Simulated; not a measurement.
# V_O (site 1) (0) in a 28-atom cell of Ba2ZrO4 (I4/mmm), part 3 of 3

One charge state (0) of a vacancy in Ba2ZrO4 (I4/mmm), run in a cell of 28 host atoms with 1 O taken out.

Plane-wave PAW DFT, PBEsol; relaxation and single points of a defect supercell.

So far. Step 3 (Single point on the relaxed structure): Under PBEsol at the first k-point of a 2×2×2 shifted mesh, the highest filled state is spread over 9 of 27 atoms, and the lowest empty one, 0.48 eV above it, is spread over 11 of 27 atoms. Step 4 (Single point): At this level the gap is 0.45 eV on the k-mesh of the self-consistent run, which can miss the band edges.

**6. Single point on the relaxed structure**

Level of this step: plane-wave PAW DFT, PBEsol; single point of a neutral defect supercell on the structure relaxed with PBEsol; PAW set soft_1.

q0.s2/input.yaml reads:

```yaml
crystal:
  checkpoint: "../q0.relax.run"
  host: checkpoint
basis:
  ecutwfc: 420
  xc_grid: 2
  ecutrho_ratio: 6
hamiltonian:
  xc: pbesol
  pseudopotentials: { kind: paw, paw: { folder: soft_1 }, xc_functional: pbe }
kpoints:
  mp_grid: { grid: [2, 2, 2], shift: [0.5, 0.5, 0.5] }
scf:
  occupations: { method: fixed }
  max_iter: 80
output:
  forces: true
  eigenvalues: true
  charged_corrections:
    epsilon: [4.51, 4.51, 4.67]
    static_epsilon: [57.83, 57.83, 21.31]
    defect_position: [0.420854, 0.420854, 0.683417]
checkpoint:
  write: "../q0.s2.run"
  compress: false
  write_wavefunctions: false
  write_every: 100000
```

The run is started by

```
> dft run input.yaml --threads 4 --pin off --max-ram 15073MiB --backend cpu --events-out ev --progress --plain --runs-dir out
```

Numbers of over 12 decimals in the logs are rounded to 6 here.

Output:

```text
[...]
Crystal: 27 atoms, lattice volume = 463.863 Å³
Basis set: ecut = 420 eV, 9053 PW (Γ), exchange–correlation on 144×144×120 points (8 copies of the dense FFT grid, shifted against one another)
Bands: 136, of which v1, the nominal top of the filled ones, is band 109 counted from 1 (108 counted from 0)
Symmetry: 1 space group operations
[...]
k-points: 4 of 8 (time reversal used)
[...]
SCF iter   1: F=—  HF=-71880.139372 eV  |F-HF|=—  |Δ(HF+E_count)|=         —  Δρ=7.95e-2  dr2=3.14e1  ethr=3.10e-3  ⟨swp⟩=5.0  Hψ=1957  notcnv=0  defer=100
[...]
SCF iter  12: F=-71873.826440 eV  HF=-71873.826440 eV  |F-HF|=4.34e-9  |Δ(HF+E_count)|=   4.62e-8  Δρ=2.29e-6  dr2=2.12e-8  ethr=4.59e-11  ⟨swp⟩=12.8  Hψ=2787  notcnv=0
SCF 1 converged in 12 iterations: F = -71873.826440 eV  dr2 = 2.12e-8
[...]
SCF converged after 12 iterations
Free energy (F): -71873.826440 eV
[...]
Internal energy: -71873.826440 eV  (E = F + TS)
E sigma→0 (E₀):  -71873.826440 eV
Fermi energy:    12.111557 eV
[...]
--- Forces (eV/Å), atoms counted from 1 ---
  atom   1  Ba    -0.00748316     0.00580600     0.00674369
  atom   2  Ba     0.00634258    -0.00548371    -0.00017202
  [... 5 atoms left out ...]
  atom   8  Ba    -0.00323550     0.00083432    -0.00347523
  [... 3 atoms left out ...]
  atom  12  O      0.00347954    -0.01397145     0.00254758
  [... 2 atoms left out ...]
  atom  15  Ba     0.00040028     0.00367968    -0.00270852
  [... 4 atoms left out ...]
  atom  20  O      0.00742961    -0.00021622     0.00024278
  [... 1 atom left out ...]
  atom  22  Ba     0.00407683    -0.00380003     0.00041883
  atom  23  Zr    -0.00545045     0.00426147     0.00980656
  [... 2 atoms left out ...]
  atom  26  O      0.00799564     0.00286478    -0.00720093
  atom  27  O     -0.00294139    -0.00664477    -0.00659714
  max |Σ_I F_I| component: 5.20e-6 eV/Å
--- Band table (eV) ---
[...]
[... further k-points left out ...]
```

Elapsed: 7.8 s, on 4 threads of AMD EPYC 9R14 (Zen 4), shared host; peak memory 1.6 GiB; 30 s of CPU time.

**7. Single point**

q0.s4/input.yaml, as its differences from q0.s2/input.yaml of step 6:

```diff
@@ -6,3 +6,2 @@
   xc_grid: 2
-  ecutrho_ratio: 6
 hamiltonian:
@@ -15,2 +14,3 @@
   max_iter: 80
+  convergence: { dr2_threshold: 0.01 }
 output:
@@ -23,3 +23,3 @@
 checkpoint:
-  write: "../q0.s2.run"
+  write: "../q0.s4.run"
   compress: false
```

Output:

```text
[...]
Warning: scf.convergence.dr2_threshold = 1e-2 eV is looser than this run's default, which is 1e-7 eV or tighter. The error in the forces grows as the threshold's square root, so leave the key out unless less accurate forces are enough
[...]
Crystal: 27 atoms, lattice volume = 463.863 Å³
Basis set: ecut = 420 eV, 9053 PW (Γ), exchange–correlation on 120×120×100 points (8 copies of the dense FFT grid, shifted against one another)
Bands: 136, of which v1, the nominal top of the filled ones, is band 109 counted from 1 (108 counted from 0)
Symmetry: 1 space group operations
[...]
k-points: 4 of 8 (time reversal used)
[...]
SCF iter   1: F=—  HF=-71880.140026 eV  |F-HF|=—  |Δ(HF+E_count)|=         —  Δρ=7.95e-2  dr2=3.14e1  ethr=3.10e-3  ⟨swp⟩=5.0  Hψ=1957  notcnv=0  defer=100
[...]
SCF converged after 6 iterations
Free energy (F): -71873.825863 eV
[...]
Internal energy: -71873.825863 eV  (E = F + TS)
E sigma→0 (E₀):  -71873.825863 eV
Fermi energy:    12.102179 eV
[...]
--- Forces (eV/Å), atoms counted from 1 ---
  atom   1  Ba    -0.00981203     0.00824075    -0.00475645
  atom   2  Ba     0.00682372    -0.00596593     0.01574093
  [... 5 atoms left out ...]
  atom   8  Ba    -0.00391849    -0.00008465     0.01203845
  [... 3 atoms left out ...]
  atom  12  O      0.00287914    -0.01270776     0.00168198
  [... 2 atoms left out ...]
  atom  15  Ba     0.00132027     0.00435302     0.01285036
  [... 4 atoms left out ...]
  atom  20  O      0.00617074     0.00038707    -0.00063137
  [... 1 atom left out ...]
  atom  22  Ba     0.00294919    -0.00268732     0.01731828
  atom  23  Zr    -0.00504775     0.00387103     0.01585618
  [... 2 atoms left out ...]
  atom  26  O      0.00813692     0.00164617    -0.00785830
  atom  27  O     -0.00172161    -0.00679388    -0.00724946
  max |Σ_I F_I| component: 3.77e-4 eV/Å
--- Band table (eV) ---
[...]
[... further k-points left out ...]
```

Elapsed: 7.1 s, on 4 threads; peak memory 1.5 GiB; 27 s of CPU time.

**8. A series in smearing width**

q0.s3/input.yaml, as its differences from q0.s4/input.yaml of step 7:

```diff
@@ -12,5 +12,4 @@
 scf:
-  occupations: { method: fixed }
+  occupations: { method: fermi_dirac, width: 0.002 }
   max_iter: 80
-  convergence: { dr2_threshold: 0.01 }
 output:
@@ -23,3 +22,3 @@
 checkpoint:
-  write: "../q0.s4.run"
+  write: "../q0.s3.run"
   compress: false
```

Single points on the same structure, on AMD EPYC 9R14 (Zen 4), shared host:

```
setting  threads  energy less the last (eV)  largest force (eV/Å)  SCF cycles   time  peak memory (GiB)
  0.002        4                     0.0306                 0.018          12  8.2 s                1.5
    0.1        4                     0.0000                 0.163          12  9.1 s                1.5
```

From the caveats of place-levels on the PBEsol run of this state at a 2×2×2 shifted mesh, each cut to its opening words:

- charge 0: a band-filling correction moves a carrier to the host's band edge, which changes its energy by -0.054 eV
- charge 0: the far atoms show a dipole or second moment of the defect's charge, for which the correction takes or leaves out 0.36 eV: further moments aren't read, and the [...]

**9. What came out**

| Quantity | Value |
| --- | --- |
| charge | 0 |
| total moment | none, the run has no spin polarisation |
| energy gained in the first finished relaxation of this state as set up | 0.44 eV, from the randomly displaced start |
| largest displacement from the ideal sites | 0.10 Å |
| atoms nearest to the centre | Zr 2.22, Ba 2.67, O 2.93, O 2.94, O 2.97, O 2.97, Ba 2.98, Ba 2.98, Ba 3.00, Ba 3.01 Å |
| highest filled state at the first k-point | spread over 9 of 27 atoms |
| lowest empty state at the first k-point | 0.48 eV above it, spread over 11 of 27 atoms |

What this shows: At charge 0 the cell relaxes by 0.44 eV from its start (a figure that depends in part on that start) in its first finished relaxation; after the last one (PBEsol) atoms stand up to 0.10 Å from the ideal sites; at the first k-point the highest filled state is spread over 9 of 27 atoms and the lowest empty one lies 0.48 eV above it. place-levels (PBEsol) holds charge 0 at 0 μB (lowest) and 2 μB (0.39 eV over the lowest), and puts (+1/0) at 3.14 eV (with band filling) (no change of the lowest state) and (0/−1) at 3.06 eV (with band filling) (no change of the lowest state) above the valence top, with a gap of 3.00 eV. The energy fell by 0.438 eV from the randomly displaced start; against the sites as typed, Zr23 ends farthest off, by 0.10 Å, once the mean shift is taken out. Under PBEsol at a 2×2×2 shifted mesh, the place-levels run that reads this state adds a band-filling term of -0.05 eV, which it does where it finds carriers beyond a band edge of the host. Under PBEsol at a 2×2×2 shifted mesh, the place-levels run that reads this state adds a band-filling term of -0.06 eV, which it does where it finds carriers beyond a band edge of the host. Keep in mind: the images are only 7.3 Å apart; the static dielectric constant is over ten times the electronic one, which points to a soft mode and may be far too large; PBEsol makes the gap too small and tends to spread out bound carriers; spin–orbit coupling, which can matter with heavy atoms, is left out.

[Logs are printed without paths, hosts, clocks, repeated set-up lines and the standing remarks that a program may print on its own settings, such as how far it seeks lower states.]

[Hosts, paths, dates, database ids (printed as entryN), source tags and the programs' standing remarks are cut or masked in the printed files.]

[A defect's name tells the site on which it was built; relaxed atoms can leave that site.]

[For some hosts the program warned that the k-mesh of the response run may be too coarse for force constants and the static dielectric constant; such warnings are not shown here.]
